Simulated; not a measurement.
# Charge state +3 of Si_i (6-fold void) in SiO2 (P3_221), part 3 of 4

Wanted: the geometry of Si_i (6-fold void) at charge +3 in SiO2 (P3_221), and the states that it brings. We take a cell of 72 host atoms with 1 Si put in.

Plane-wave PAW DFT, PBEsol, HSE06 and PBE0; relaxation and single points of a defect supercell at fixed charge in a uniform background.

So far. Step 2 (Geometry, PBEsol): Among the atoms that came to bonding distance: O43–Si73 1.73 Å (from 2.63).

### 4. Single point on the relaxed structure

Level of this step: plane-wave PAW DFT, HSE06; single point of a supercell at fixed charge in a uniform background; PAW set soft_1.

This run also reports how far each state near the gap is spread, and the spin density at the nuclei.

qp3_M1.hyb/input.yaml

```yaml
crystal:
  checkpoint: "../qp3_M1.hrelax.run"
  host: checkpoint
total_charge: 3
basis:
  ecutwfc: 420
  xc_grid: 2
hamiltonian:
  xc: hse06
  pseudopotentials: { kind: paw, paw: { folder: soft_1 } }
kpoints:
  mp_grid: { grid: [1, 1, 1] }
magnetization:
  spin_polarized: true
  initial_magnetization: 1
  spin_locking: { lock_magnetization: hard }
scf:
  occupations: { method: fermi_dirac, width: 0.01 }
  max_iter: 100
output:
  forces: true
  charged_corrections:
    epsilon: [2.49, 2.49, 2.52]
    static_epsilon: [4.63, 4.63, 4.85]
    defect_position: [0.463281, 0.173531, 0.405135]
  eigenvalues: true
  eigenstates: { localisation: true }
  populations: true
  efg: {}
  write_density: true
  write_potential: true
  volumetric_format: npy
checkpoint:
  read: "../qp3_M1.hrelax.run"
  write: "../qp3_M1.hyb.run"
  compress: false
  write_wavefunctions: false
  write_every: 100000
```

Command:

```console
> dft run input.yaml --threads 8 --pin off --max-ram 18841MiB --backend cpu --events-out ev --progress --plain --runs-dir out
```

Numbers of over 12 decimals in the logs are rounded to 6 here.

The log of the run:

```text
[...]
Crystal: 73 atoms, lattice volume = 923.038 Å³
Basis set: ecut = 420 eV, 18049 PW (Γ), exchange–correlation on 144×144×150 points (8 copies of the dense FFT grid, shifted against one another)
Bands: 266, of which v1, the nominal top of the filled ones, is band 193 counted from 1 (192 counted from 0)
Symmetry: 1 space group operations
[...]
k-points: 1
[...]
Stability of the state it starts from, as read at its close in the collinear treatment: not read, because the functional holds exact exchange (a hybrid, or Hartree-Fock), whose exchange loop this test does not read (fock_operator); its run was given moments
[...]
Frozen-core exchange: fock
[...]
atom  73  Si V_zz =    +4.249279   η = 0.1340   by run symmetry: allowed
[...]
F Makov-Payne    = n/a  (the rows are of the electrons' constant alone; dft place-levels tells what screens the charge)
[...]
--- Band table (eV) ---
[...]
--- Löwdin populations: 73 sites ---
  site symbol       q [e]    m [muB]
     0     Si      2.1797     0.0002
     1     Si      2.1782     0.0002
     2     Si      2.1766     0.0023
[...]
6      O      6.7478     0.0019
  [... 1 atom left out ...]
     8      O      6.6868     0.0543
[...]
16      O      6.7675     0.0338
[...]
22      O      6.6906     0.0467
[...]
36     Si      2.1867    -0.0009
  [... 2 atoms left out ...]
    39      O      6.7671     0.0155
  [... 2 atoms left out ...]
    42      O      6.6841     0.0535
  [... 7 atoms left out ...]
    50      O      6.7494     0.0541
  [... 21 atoms left out ...]
    72     Si      2.5659     0.6907
  spilling = 0.013841 (of n_electrons = 385.000000)
[key lines of the parts left out:]
Magnetization: 1.0000 μB (193.0000 up, 192.0000 down)
Free energy (F): -43232.995733 eV
Fermi energy:    4.352056 (↑ 5.602353, ↓ 3.656727) eV
```

Wall time 78 s (8 threads of Arm Neoverse V2, shared host); peak memory 2.6 GiB.

The column dr2 measures how far the density is from self-consistency, as an energy; F and HF (Harris–Foulkes) agree once it is small.

States next to the filling edge at the first k-point, on the run's own zero (eigenstates.tsv). The participation number counts the atoms that a state is spread over, of 73; bands count from 0.

| spin | band | energy (eV) | occupation | participation | largest share on | share |
| --- | --- | --- | --- | --- | --- | --- |
| down | 186 | 1.214 | 1.00 | 25.3 | O26 | 0.09 |
| down | 187 | 1.247 | 1.00 | 30.3 | O67 | 0.06 |
| down | 188 | 1.371 | 1.00 | 17.5 | O34 | 0.11 |
| down | 189 | 1.388 | 1.00 | 22.7 | O67 | 0.10 |
| down | 190 | 1.409 | 1.00 | 23.3 | O31 | 0.08 |
| down | 191 | 1.462 | 1.00 | 17.0 | O32 | 0.10 |
| down | 192 | 5.851 | 0.00 | 3.7 | Si73 | 0.49 |
| down | 193 | 8.597 | 0.00 | 14.2 | Si73 | 0.21 |
| down | 194 | 9.479 | 0.00 | 7.6 | Si73 | 0.32 |
| down | 195 | 9.634 | 0.00 | 19.2 | Si73 | 0.19 |
| down | 196 | 10.065 | 0.00 | 22.2 | Si3 | 0.10 |
| up | 187 | 1.246 | 1.00 | 30.2 | O67 | 0.06 |
| up | 188 | 1.369 | 1.00 | 17.6 | O34 | 0.11 |
| up | 189 | 1.387 | 1.00 | 22.5 | O67 | 0.10 |
| up | 190 | 1.407 | 1.00 | 23.2 | O31 | 0.08 |
| up | 191 | 1.461 | 1.00 | 16.9 | O32 | 0.10 |
| up | 192 | 2.853 | 1.00 | 3.7 | Si73 | 0.49 |
| up | 193 | 8.352 | 0.00 | 13.1 | Si73 | 0.22 |
| up | 194 | 8.823 | 0.00 | 5.2 | Si73 | 0.40 |
| up | 195 | 9.447 | 0.00 | 15.2 | Si73 | 0.21 |
| up | 196 | 9.827 | 0.00 | 21.8 | Si73 | 0.14 |
| up | 197 | 10.555 | 0.00 | 12.8 | Si3 | 0.17 |

Under HSE06 at the zone centre alone, the highest filled state is spin up, spread over 4 of 73 atoms, and the lowest empty one, 3.00 eV above it, is spin down, spread over 4 of 73 atoms.

Löwdin populations of the atoms near the centre, and their excess over far atoms of the same element, which can also hold differences between inequivalent host sites (the log counts sites from 0):

| atom | distance from the centre (Å) | electrons | excess |
| --- | --- | --- | --- |
| Si73 | 0.92 | 2.566 | 0.384 |
| O9 | 1.75 | 6.687 | -0.087 |
| O23 | 2.09 | 6.691 | -0.084 |
| O17 | 2.15 | 6.768 | -0.007 |
| O40 | 2.23 | 6.767 | -0.007 |
| Si3 | 2.30 | 2.177 | -0.006 |
| O43 | 2.40 | 6.684 | -0.090 |
| O7 | 2.41 | 6.748 | -0.026 |

The largest moments in the atoms' spheres: Si73 0.14, O43 0.05, O9 0.05, O51 0.05, O23 0.05, O17 0.04 μB.

Contact couplings A = (2/3) μ0 ge μB gN μN ρs / (2S h), for each element's most abundant magnetic isotope:

| atom | isotope | distance from the centre (Å) | contact spin density (e/Å³) | A (MHz) |
| --- | --- | --- | --- | --- |
| Si73 | 29Si | 0.92 | 15.0 | -1977.5 |
| O43 | 17O | 2.40 | 1.01 | -90.9 |
| O23 | 17O | 2.09 | 0.782 | -70.2 |
| O9 | 17O | 1.75 | 0.495 | -44.4 |
| O17 | 17O | 2.15 | 0.350 | -31.4 |
| O51 | 17O | 2.67 | 0.336 | -30.2 |
| Si39 | 29Si | 3.96 | 0.137 | -18.1 |
| O40 | 17O | 2.23 | 0.173 | -15.6 |
| Si47 | 29Si | 2.95 | -0.0432 | 5.7 |
| Si29 | 29Si | 3.76 | 0.0332 | -4.4 |

Spin density in the ab plane at fractional z = 0.405, through the centre, with atoms of O and Si within 0.45 Å of it.

Values in e/Å³, 13 rows by 16 columns, each cell a mean:
```
0.00 0.00 0.00 0.00 0.00 0.03 0.01 0.00 0.00 0.00 0.00 0.00 0.00 0.00 0.00 0.00
0.00 0.00 0.00 0.01 0.02 0.00 0.00 0.00 0.00 0.00 0.00 0.00 0.00 0.00 0.00 0.00
0.00 0.00 0.00 0.00 0.00 0.00 0.00 0.00 0.00 0.00 0.00 0.00 0.00 0.00 0.00 0.00
0.00 0.00 0.00 0.00 0.00 0.00 0.00 0.00 0.00 0.00 0.00 0.00 0.00 0.00 0.00 0.00
0.00 0.00 0.00 0.00 0.00 0.00 0.00 0.00 0.00 0.00 0.00 0.00 0.00 0.00 0.00 0.00
0.00 0.00 0.00 0.00 0.00 0.00 0.00 0.00 0.00 0.00 0.00 0.00 0.00 0.00 0.00 0.00
0.00 0.00 0.00 0.00 0.00 0.00 0.00 0.00 0.00 0.00 0.00 0.00 0.00 0.00 0.00 0.00
0.00 0.00 0.00 0.00 0.00 0.00 0.00 0.00 0.00 0.00 0.00 0.00 0.00 0.00 0.00 0.00
0.00 0.00 0.00 0.00 0.00 0.00 0.00 0.00 0.00 0.01 0.00 0.00 0.00 0.00 0.00 0.00
0.00 0.00 0.00 0.00 0.00 0.00 0.00 0.02 0.08 0.08 0.02 0.00 0.00 0.00 0.00 0.00
0.00 0.00 0.00 0.00 0.00 0.00 0.04 0.18 0.25 0.11 0.03 0.01 0.00 0.00 0.00 0.00
0.00 0.00 0.00 0.00 0.00 0.01 0.06 0.10 0.05 0.02 0.12 0.04 0.01 0.00 0.00 0.00
0.00 0.00 0.00 0.00 0.00 0.00 0.00 0.00 0.00 0.00 0.00 0.01 0.00 0.00 0.00 0.00
```
Columns run along a (9.9 Å), rows up along b (9.9 Å). Atoms in or near the plane, at fractional coordinates: O at (0.29, 0.42), O at (0.20, 0.12), O at (0.32, 0.93), O at (0.21, 0.64), O at (0.80, 0.42), O at (0.67, 0.11), O at (0.79, 0.93), O at (0.72, 0.64), Si at (0.49, 0.10).

Valence density in the ab plane at fractional z = 0.405, through the centre, with atoms of O and Si within 0.45 Å of it. It is the smooth field of the valence electrons, not physical close to the nuclei.

Ten steps, logarithmic in the rise over the least value, from '_' (0.0 e/Å³) to '@' (7.2 e/Å³), each cell a mean:
```
____..::::::--++##%%%%**--::....::::::--++**####++--..__
____......::==##@@@@##==::..____....::==**%%@@##==::____
______....::==**%%##==::..______....::==**####++--..____
________..::--++++==::..________....::--++++==--..______
__________..::----::..______________..::------::..______
__________..------::..______________..::------::..______
________::==++**++--..______________::==++**++--::______
______..==##%%%%**--..____________..==##%%%%**==..______
____..--**@@@@%%++::..__________..--**@@@@%%**--..______
____::==##%%%%**==::..__________..==**%%%%**==::....____
____::--++**++==--::::..________..--++**++==----::::..__
____..::------========::..______..::--------==++==--..__
______..::--==**####++--..________..::::==**##%%**==..__
______..::==**%%@@##++::__________....--++##@@%%**--..__
____....::==**%%%%**--..________....::--++##%%**==::____
______..::==++**++--..__________......--==++++==::..____
________..--------::..________........::------::..______
________..::------::..____....::::....::::::::..________
________::==++++==::......::------::--======::..________
______::==##%%##++::....::--------==**####++--..________
____..==##@@@@##==::::::--------++**@@@@%%++::..________
____::++%%@@%%**--::::----::::==**%%@@@@##==::....______
__..--++**##++==----====--::--==++####**==--::::::..____
__..::--====----==++**++==--::--======----==++++==::..__
```
Columns run along a (9.9 Å), rows up along b (9.9 Å). Atoms in or near the plane, at fractional coordinates: O at (0.29, 0.42), O at (0.20, 0.12), O at (0.32, 0.93), O at (0.21, 0.64), O at (0.80, 0.42), O at (0.67, 0.11), O at (0.79, 0.93), O at (0.72, 0.64), Si at (0.49, 0.10).

Electrostatic potential energy in the ab plane at fractional z = 0.405, through the centre, with atoms of O and Si within 0.45 Å of it. With pseudopotentials it is smooth inside the atoms' cores, unlike the true potential.

Ten even steps from '_' (-34 eV) to '@' (11 eV), each cell a mean:
```
@@@@@@%%**====++::__..++####%%%%%%%%##++==--..--##@@@@@@
@@@@%%%%##****--____--##%%%%@@@@@@%%##**==____--%%@@@@@@
@@@@@@%%%%####--..--##%%@@@@@@@@@@%%%%%%++..--##@@@@@@@@
@@@@@@@@%%%%%%####%%%%@@@@@@@@@@@@@@@@%%####%%%%@@@@@@@@
@@@@@@@@@@%%%%%%##%%%%@@@@@@@@@@@@@@@@@@%%%%##%%%%@@@@@@
@@@@@@@@@@%%%%####%%@@@@@@@@@@@@@@@@@@%%%%####%%@@@@@@@@
@@@@@@@@@@%%**++##%%@@@@@@@@@@@@@@@@@@%%**++##@@@@@@@@@@
@@@@@@@@%%==__..++@@@@@@@@@@@@@@@@@@%%==..__==@@@@@@@@@@
@@@@@@@@++____..##@@@@@@@@@@@@@@@@@@**______**%%@@@@@@@@
@@@@@@@@--__..++##%%@@@@@@@@@@@@@@@@==__..==####%%@@@@@@
@@@@@@@@##********%%@@@@@@@@@@@@@@@@##**++++++##%%@@@@@@
@@@@@@@@%%**====**##@@@@@@@@@@@@@@@@%%**==--++**%%@@@@@@
@@@@@@%%##++====::--%%@@@@@@@@@@@@@@##**====::..++@@@@@@
@@@@@@%%####++..__::%%@@@@@@@@@@@@%%%%##**::____**@@@@@@
@@@@@@@@%%%%==..::**@@@@@@@@@@@@@@@@%%%%**::..++%%@@@@@@
@@@@@@@@@@%%##**##%%@@@@@@@@@@@@@@@@@@@@%%**##%%@@@@@@@@
@@@@@@@@@@@@%%%%##%%%%@@@@@@@@@@@@@@@@%%%%%%%%%%%%@@@@@@
@@@@@@@@@@%%######%%@@@@@@@@@@%%%%%%%%%%%%##%%%%@@@@@@@@
@@@@@@@@@@%%####%%%%@@@@@@%%##**####%%%%##%%%%%%@@@@@@@@
@@@@@@@@%%--..--##@@@@%%##++::..--**++::--##%%@@@@@@@@@@
@@@@@@%%--____::%%%%%%##--..::__::--____..**%%%%@@@@@@@@
@@@@@@##..__..++######==__====__--______--##%%%%@@@@@@@@
@@@@@@%%====++****##**--__..__--**::::==****##%%@@@@@@@@
@@@@@@%%##++====**++++==----++##%%%%##**++++**##@@@@@@@@
```
Columns run along a (9.9 Å; values clipped at the 3rd and 97th percentile), rows up along b (9.9 Å). Atoms in or near the plane, at fractional coordinates: O at (0.29, 0.42), O at (0.20, 0.12), O at (0.32, 0.93), O at (0.21, 0.64), O at (0.80, 0.42), O at (0.67, 0.11), O at (0.79, 0.93), O at (0.72, 0.64), Si at (0.49, 0.10).

[end of part 3 of 4]

[Logs are printed without paths, hosts, clocks, repeated set-up lines and the standing remarks that a program may print on its own settings, such as how far it seeks lower states.]

[Hosts, paths, dates, database ids (printed as entryN), source tags and the programs' standing remarks are cut or masked in the printed files.]

[A defect's name tells the site on which it was built; relaxed atoms can leave that site.]

[For some hosts the program warned that the k-mesh of the response run may be too coarse for force constants and the static dielectric constant; such warnings are not shown here.]
